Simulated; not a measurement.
**Br_O in ZnP2O6 (C2/c): charge-transition levels and formation energies**

Charge states of Br_O in ZnP2O6 (C2/c), set against the band edges. Model: a cell of 72 host atoms with 1 O taken out and 1 Br put in.

Program: an electronic-structure code. Level of theory: place-levels on PBEsol runs: charge-transition levels and formation energies with image-charge correction and potential alignment at the atomic sites. Results are calculated unless marked as measured.

## (1) The structure

The cell holds 72 atoms: 8 Zn, 16 P, 47 O and 1 Br. Its edges and angles: a = 10.196 Å, b = 9.464 Å, c = 13.214 Å, α = 50.2°, β = 61.9°, γ = 84.4°. It derives from ZnP2O6 (space group C2/c). Nearest the centre at fractional (0.479, 0.676, 0.447): Br45 at 0.00 Å, P13 at 1.51 Å, Zn6 at 2.04 Å, Zn3 at 2.22 Å, O51 at 2.54 Å, O62 at 2.55 Å, O29 at 2.59 Å, O68 at 2.75 Å.

The host's dielectric constants go in as inputs: (2.92, 3.00, 2.95) for the electrons alone, principal values (6.01, 7.97, 7.97) with the ions, from a response run on this crystal (DFPT, PBEsol) at that run's own cell.

The cell's shortest repeat is 9.5 Å.

## (2) What was run first

Levels follow from differences of total energies between charge states, each relaxed by itself.

Each atom starts 0.05 Å or so off its site in a random direction. Forces are taken at one point at (¼, ¼, ¼). The cell holds 1 electron fewer than the neutral one, with a uniform background that keeps it neutral on the whole.

The sampling was tested on the host first: at the k-points planned (1x1x1 shifted 0.25 0.25 0.25) its energy lies 0.001 eV an atom from the dense-mesh value, under the bound of 0.02 eV set for this test; that bounds the host's error, not the defect's.

One state's input; the others differ in charge, spin, start and seed, and in occupations where the table says so.

File qp1.relax/input.yaml:

```yaml
crystal:
  lattice:
    - [-1.57311879, 8.88955154, 4.73855647]
    - [8.20324943, 0.0, 4.7203215]
    - [9.77636822, 8.88955154, -0.01823498]
  atoms:
    - { symbol: Zn, position: [0.18413438, 0.06586562, 0.43413438] }
    - { symbol: Zn, position: [0.18413438, 0.06586562, 0.93413438] }
    - { symbol: Zn, position: [0.68413438, 0.56586562, 0.43413438] }
[... 2 atom lines left out ...]
    - { symbol: Zn, position: [0.31586562, 0.43413438, 0.56586562] }
    - { symbol: Zn, position: [0.81586562, 0.93413438, 0.06586562] }
[... 5 atom lines left out ...]
    - { symbol: P, position: [0.4399619, 0.81578982, 0.46996012] }
[... 4 atom lines left out ...]
    - { symbol: P, position: [0.28003988, 0.47571184, 0.8100381] }
    - { symbol: P, position: [0.78003988, 0.97571184, 0.3100381] }
[... 2 atom lines left out ...]
    - { symbol: P, position: [0.0600381, 0.68421018, 0.53003988] }
[... 5 atom lines left out ...]
    - { symbol: O, position: [0.64922367, 0.5433204, 0.60707653] }
    - { symbol: O, position: [0.35707653, 0.95037941, 0.39922367] }
[... 3 atom lines left out ...]
    - { symbol: O, position: [0.35077633, 0.4566796, 0.39292347] }
[... 4 atom lines left out ...]
    - { symbol: O, position: [0.14292347, 0.54962059, 0.60077633] }
    - { symbol: O, position: [0.64292347, 0.04962059, 0.10077633] }
[... 3 atom lines left out ...]
    - { symbol: O, position: [0.69737734, 0.64712822, 0.22947684] }
[... 1 atom line left out ...]
    - { symbol: O, position: [0.47947684, 0.6760176, 0.44737734] }
[... 5 atom lines left out ...]
    - { symbol: O, position: [0.59663666, 0.94198595, 0.40989306] }
[... 1 atom line left out ...]
    - { symbol: O, position: [0.15989306, 0.80148433, 0.34663666] }
[... 8 atom lines left out ...]
    - { symbol: O, position: [0.34010694, 0.69851567, 0.65336334] }
[... 5 atom lines left out ...]
    - { symbol: O, position: [0.52052316, 0.3239824, 0.55262266] }
[... 1 atom line left out ...]
    - { symbol: O, position: [0.30262266, 0.35287178, 0.77052316] }
    - { symbol: O, position: [0.80262266, 0.85287178, 0.27052316] }
    - { symbol: O, position: [0.80262266, 0.85287178, 0.77052316] }
  supercell: [1, 1, 1]
  defects: [{ substitution: { at: 44, symbol: Br } }]
total_charge: 1
basis:
  ecutwfc: 420
  xc_grid: 2
hamiltonian:
  xc: pbesol
kpoints:
  mp_grid: { grid: [1, 1, 1], shift: [0.25, 0.25, 0.25] }
scf:
  occupations: { method: fixed }
  max_iter: 60
output:
  forces: true
  charged_corrections:
    epsilon: [2.92, 3.0, 2.95]
    static_epsilon: [[6.07, 0.0, -0.33], [0.0, 7.97, 0.0], [-0.33, 0.0, 7.91]]
relax:
  f_tol: 0.02
  max_steps: 80
  random_displacement: { amplitude: 0.05, seed: 3718 }
checkpoint:
  write: "../qp1.relax.run"
  compress: false
  write_wavefunctions: true
  write_every: 100000
```

Launch:

```
> dft run input.yaml --threads 4 --pin off --max-ram 7536MiB --backend cpu --events-out ev --progress --plain --runs-dir out
```

Defect states can disperse in a cell of this size, so the energy is taken again at a 2×2×2 shifted mesh, on the relaxed structure.

The run of this state that the levels use, under PBEsol:

File qp1.point/input.yaml:

```yaml
crystal:
  checkpoint: "../qp1.relax.run"
  host: checkpoint
total_charge: 1
basis:
  ecutwfc: 420
  xc_grid: 2
hamiltonian:
  xc: pbesol
kpoints:
  mp_grid: { grid: [2, 2, 2], shift: [0.5, 0.5, 0.5] }
scf:
  occupations: { method: fermi_dirac, width: 0.01 }
  max_iter: 60
output:
  forces: true
  eigenvalues: true
  charged_corrections:
    epsilon: [2.92, 3.0, 2.95]
    static_epsilon: [[6.07, 0.0, -0.33], [0.0, 7.97, 0.0], [-0.33, 0.0, 7.91]]
    defect_position: [0.479477, 0.676018, 0.447377]
  eigenstates: { localisation: true }
  populations: true
  band_densities: [{ bands: [v1, v1] }, { bands: [c1, c1] }]
  write_density: true
  write_potential: true
  volumetric_format: npy
checkpoint:
  read: "../qp1.relax.run"
  write: "../qp1.point.run"
  compress: false
  write_wavefunctions: false
  write_every: 100000
```

Relaxations under PBEsol at one point at (¼, ¼, ¼); times on 4 threads of Arm Neoverse V1, shared host:

| charge | moment (μB) | occupations | outcome | steps | largest displacement against the far atoms (Å) | time |
| --- | --- | --- | --- | --- | --- | --- |
| 0 | 1 | fixed | converged | 20 | 1.17 | 9 min |
| +1 | 0 | fixed | converged | 12 | 0.74 | 2.8 min |

Single points under PBEsol at a 2×2×2 shifted mesh; times on 4 threads of Arm Neoverse V1, shared host:

```
charge  moment (μB)  occupations    outcome     time
     0            1  fermi-dirac  converged  3.8 min
    +1            0  fermi-dirac  converged     98 s
```

Distances (Å) from Br45 to the nearest atoms after relaxation with PBEsol:

```csv
charge,moment (μB),1.,2.,3.,4.,5.,6.
0,1,Zn 2.37,P 2.46,O 2.70,O 2.75,O 2.78,Zn 2.87
+1,0,P 2.15,Zn 2.47,O 2.72,Zn 2.76,O 2.81,O 2.82
```

## (3) Levels against the band edges, PBEsol

A charged cell interacts with its images and the background, and its potential has another zero than the host's. place-levels removes the first by a point-charge model, screened by the static dielectric constant since the ions have relaxed around the charge, and the second by comparing potentials at atoms far from the defect.

The host is a run of the defect-free crystal in the same cutoffs, grids and k-points, so that basis and sampling errors cancel in part in the differences. Its band edges come from a run of the primitive cell that searches the zone for them. The host is run in a cell of 36 atoms on a matching mesh. Chemical potentials are energies per atom of O (O2 molecule) and Br (solid Br2 (Cmce)), run with the same functional and cutoff.

File levels.point.yaml:

```yaml
host:
  run: host.point.run
  levels_from: { run: edges.point.run }
states: [q0_M1.point.run, qp1.point.run]
geometry_from:
  q0_M1.point.run: q0_M1.relax.run
  qp1.point.run: qp1.relax.run
  host.point.run: host.relax.run
chemical_potentials:
  O:
    energy: -558.282649
    dataset: "<sha256 of the dataset>"
  Br:
    energy: -2736.47272
    dataset: "<sha256 of the dataset>"
epsilon: [2.92, 3.0, 2.95]
static_epsilon:
  - [6.07, 0.0, -0.33]
  - [0.0, 7.97, 0.0]
  - [-0.33, 0.0, 7.91]
vertical:
  - { from: qp1.point.run, to: qp1.point_neutral.run }
```

Launch:

```
> dft place-levels levels.point.yaml -- --threads 4 --pin off --max-ram 7536MiB
```

Numbers of over 12 decimals in the logs are rounded to 6 here.

Output:

```text
[... repeated set-up lines and file paths are left out, and long positions are rounded to six places ...]
(+1/0) 3.675 eV above the valence edge, 1.149 eV under the conduction edge
formation energy of charge +1: +2.133 eV with the Fermi level at the valence edge
formation energy of charge 0: +5.808 eV with the Fermi level at the valence edge
vertical +1 to 0: no energy, since no alignment is typed
  the change from vertical[0].from (qp1.point.run) to vertical[0].to (qp1.point_neutral.run): by its potential at epsilon [2.92, 3, 2.95] it stands at 0.429 0.771 0.420, with an rms radius of about 3.6 Å (2.2 1.9 2.2 Å across the planes of the cell's [...]
  edges by pbesol of host.levels_from (edges.point.run), its mesh sampled to repeats of 29.96 Å (the valence edge +0.046 eV and the conduction edge -0.388 eV from those of the host's own run), gap 4.823 eV; the host is sampled to repeats of 20.39 Å
  the defect's cells are sampled to repeats of 20.39 Å, like sampling
  charge +1: -67216.2865 eV with its correction of +0.509 eV, at epsilon [[6.07, 0, -0.33], [0, 7.97, 0], [-0.33, 0, 7.91]], aligned at sites: +0.2072 eV, mean over 34 atomic sites at or beyond 4.73 Å from the defect at [0.4795, 0.6760, 0.4474], with [...]
  charge 0: +0.000 eV for its dipole among its images, +0.080 omitted
  of states[1] (qp1.point.run): it parts from the run at its places by a charge that spreads by about 1.9 Å along one vector (1.2 Å or more is wide), by its potential at epsilon [2.92, 3, 2.95], taken for that of held ions (one typed too small widens it), [...]
  of states[0] (q0_M1.point.run): the far atoms show a dipole or second moment of the defect's charge, for which the correction takes or leaves out 0.08 eV: further moments aren't read, and the relaxed atoms' own pattern can pass for one, so compare a larger [...]
  of vertical[0].from (qp1.point.run): its displacements don't fall off away from the defect: farther atoms stand 0.045 Å off the host's places. [...]
  of vertical[0].to (qp1.point_neutral.run): its displacements don't fall off away from the defect: farther atoms stand 0.045 Å off the host's places. [...]
```

Run time: 0.26 s. Hardware: 4 threads of Arm Neoverse V1, shared host.

Under PBEsol the gap is 4.82 eV, (+1/0) 3.67 eV.

Levels between the charges placed, in eV above the valence top:

```csv
,gap (eV),(+1/0)
PBEsol,4.82,3.67
```

Corrections by state:

```csv
charge,moment (μB),image terms and alignment (eV),band filling (eV),ε used,"over the lowest of its charge, as the program ranks them, band filling apart (eV)"
+1,0.0,0.509,-,"principal values (6.01, 7.97, 7.97)",0.000
0,1.0,0.000,-,-,0.000
```

The charged structures listed were also run neutral, and place-levels reads from each pair, by the potential or the spins, how wide the charge is by which they differ; that can be the carrier of either run.

```csv
charge,rms radius (Å),spread where it is widest against the cell (Å),wide from (Å),reading
+1,3.6,1.90,1.20,wide
```

The neutral runs of these pairs need not share the spin of the lowest neutral state, and very wide values only mean spread over the cell.

From the program's caveats on the states, each cut to its opening words:

- charge +1: it parts from the run at its places by a charge that spreads by about 1.9 Å along one vector (1.2 Å or more is wide), by its potential at epsilon [2.92, 3, [...]
- charge +1: its displacements don't fall off away from the defect: farther atoms stand 0.045 Å off the host's places
- charge 0 (1 μB): the far atoms show a dipole or second moment of the defect's charge, for which the correction takes or leaves out 0.08 eV: further moments aren't read, and the [...]
- charge 0 (1 μB): its displacements don't fall off away from the defect: farther atoms stand 0.08 Å off the host's places

Chemical potentials of the elements' reference phases, run alike. Formation energy by charge state (elemental references; gap 4.82 eV):

| charge | at valence top (eV) | at conduction bottom (eV) | correction included (eV) |
| --- | --- | --- | --- |
| +1 | 2.13 | 6.96 | 0.51 |
| 0 | 5.81 | 5.81 | 0.00 |

Fermi level (eV), lowest formation energy (eV) and a bar from the least value:
```
     0.00       2.13 
     0.44       2.57 ####
     0.88       3.01 #######
     1.31       3.45 ###########
     1.75       3.89 ##############
     2.19       4.32 ##################
     2.63       4.77 #####################
     3.07       5.20 #########################
     3.51       5.64 #############################
     3.95       5.81 ##############################
     4.39       5.81 ##############################
     4.82       5.81 ##############################
```

## (4) The same at the relaxations' own k-points

The relaxations' own energies give the levels at their sampling, for comparison.

File levels.relax_mesh.yaml:

```yaml
host:
  run: host.relax.run
  levels_from: { run: edges.relax.run }
states: [q0_M1.relax.run, qp1.relax.run]
chemical_potentials:
  O:
    energy: -558.282649
    dataset: "<sha256 of the dataset>"
  Br:
    energy: -2736.47272
    dataset: "<sha256 of the dataset>"
```

Launch:

```
> dft place-levels levels.relax_mesh.yaml -- --threads 4 --pin off --max-ram 7536MiB
```

Output:

```text
(+1/0) 3.674 eV above the valence edge, 1.149 eV under the conduction edge
formation energy of charge +1: +2.128 eV with the Fermi level at the valence edge
formation energy of charge 0: +5.802 eV with the Fermi level at the valence edge
  edges by pbesol of host.levels_from (edges.relax.run), its mesh sampled to repeats of 29.96 Å (the valence edge +0.045 eV and the conduction edge -0.389 eV from those of the host's own run), gap 4.823 eV; the host is sampled to repeats of 10.20 Å
[... the lines on each state left out ...]
```

Run time: 0.12 s. Hardware: 4 threads.

Levels between neighbouring charges, in eV above the valence top:

```
                        gap (eV)  (+1/0)
one point at (¼, ¼, ¼)      4.82    3.67
  a 2×2×2 shifted mesh      4.82    3.67
```

Going from one point at (¼, ¼, ¼) to a 2×2×2 shifted mesh moves the levels that carry no band-filling term by up to 0.00 eV and formation energies against the elements by up to 0.01 eV.

## (5) Placing the levels, LDA

LDA on the same structure is run to see how far the result rests on the functional, though not on the errors that semilocal functionals share; the sampling changes too, to one point at (¼, ¼, ¼), so differences hold both changes.

File qp1.lda/input.yaml:

```yaml
crystal:
  checkpoint: "../qp1.relax.run"
  host: checkpoint
total_charge: 1
basis:
  ecutwfc: 420
  xc_grid: 2
hamiltonian:
  xc: lda
kpoints:
  mp_grid: { grid: [1, 1, 1], shift: [0.25, 0.25, 0.25] }
scf:
  occupations: { method: fermi_dirac, width: 0.01 }
  max_iter: 60
output:
  forces: true
  eigenvalues: true
  charged_corrections:
    epsilon: [2.92, 3.0, 2.95]
    static_epsilon: [[6.07, 0.0, -0.33], [0.0, 7.97, 0.0], [-0.33, 0.0, 7.91]]
    defect_position: [0.479477, 0.676018, 0.447377]
checkpoint:
  write: "../qp1.lda.run"
  compress: false
  write_wavefunctions: false
  write_every: 100000
```

The job ended after 24 s (4 threads; peak memory 1.5 GiB).

File levels.lda.yaml:

```yaml
host:
  run: host.lda.run
  levels_from: { run: edges.lda.run }
states: [q0_M1.lda.run, qp1.lda.run]
geometry_from:
  q0_M1.lda.run: q0_M1.relax.run
  qp1.lda.run: qp1.relax.run
  host.lda.run: host.relax.run
chemical_potentials:
  O:
    energy: -552.351713
    dataset: "<sha256 of the dataset>"
  Br:
    energy: -2693.842563
    dataset: "<sha256 of the dataset>"
```

Launch:

```
> dft place-levels levels.lda.yaml -- --threads 4 --pin off --max-ram 7536MiB
```

Output:

```text
(+1/0) 3.783 eV above the valence edge, 1.008 eV under the conduction edge
formation energy of charge +1: +2.105 eV with the Fermi level at the valence edge
formation energy of charge 0: +5.888 eV with the Fermi level at the valence edge
  edges by lda of host.levels_from (edges.lda.run), its mesh sampled to repeats of 29.96 Å (the valence edge +0.047 eV and the conduction edge -0.385 eV from those of the host's own run), gap 4.791 eV; the host is sampled to repeats of 10.20 Å
[... the lines on each state left out ...]
```

Elapsed: 0.19 s, on 4 threads.

Under LDA the gap is 4.79 eV, (+1/0) 3.78 eV.

## (6) Cost and result

Levels between neighbouring charges, in eV above each run's own valence top:

```csv
,gap (eV),(+1/0),CPU time a state at this stage (restarts are quicker than cold starts)
"PBEsol, 2×2×2 shifted mesh",4.82,3.67,11 min
"LDA on PBEsol structures, (¼, ¼, ¼)",4.79,3.78,2.7 min
```

## (7) Outcome

```json
{
 "gap of the host": "4.82 eV (PBEsol)",
 "level (plus 1/0)": "3.67 eV above the valence top",
 "lowest of the charges placed, just above the valence top (0.02 eV)": "+1",
 "lowest of the charges placed, just below the conduction bottom (0.02 eV)": "0",
 "lowest formation energy at mid-gap of the charges run, elemental references": "4.54 eV"
}
```

Of the charges placed (0 and +1), the lowest changes at 3.67 eV (+1/0) above the valence top, in a gap of 4.82 eV. Charges above +1 and below 0 were not placed, so these runs say nothing of levels that involve them. States placed: +1 at 0 μB; 0 at 1 μB. Other spin states or structures, where not listed, weren't placed. At charge 0 the atom put in ends up to 1.2 Å from its starting place, so the name tells the start alone and the levels can join different sites. Br is taken at its element; compounds, which aren't counted here, bound the chemical potentials and would shift these formation energies. Going from one point at (¼, ¼, ¼) to a 2×2×2 shifted mesh moves the levels that carry no band-filling term by up to 0.00 eV and formation energies against the elements by up to 0.01 eV. Limits: PBEsol makes the gap too small and tends to spread out bound carriers; where a gas molecule sets a chemical potential or the host's formation energy, its binding is uncorrected.

[Logs are printed without paths, hosts, clocks, repeated set-up lines and the standing remarks that a program may print on its own settings, such as how far it seeks lower states.]

[Hosts, paths, dates, database ids (printed as entryN), source tags and the programs' standing remarks are cut or masked in the printed files.]

[Where a table of states has a column of steps, it counts the stored structures, which are thinned; the runs took as many ionic steps or more.]

[A defect's name tells the site on which it was built; relaxed atoms can leave that site.]

[For some hosts the program warned that the k-mesh of the response run may be too coarse for force constants and the static dielectric constant; such warnings are not shown here.]
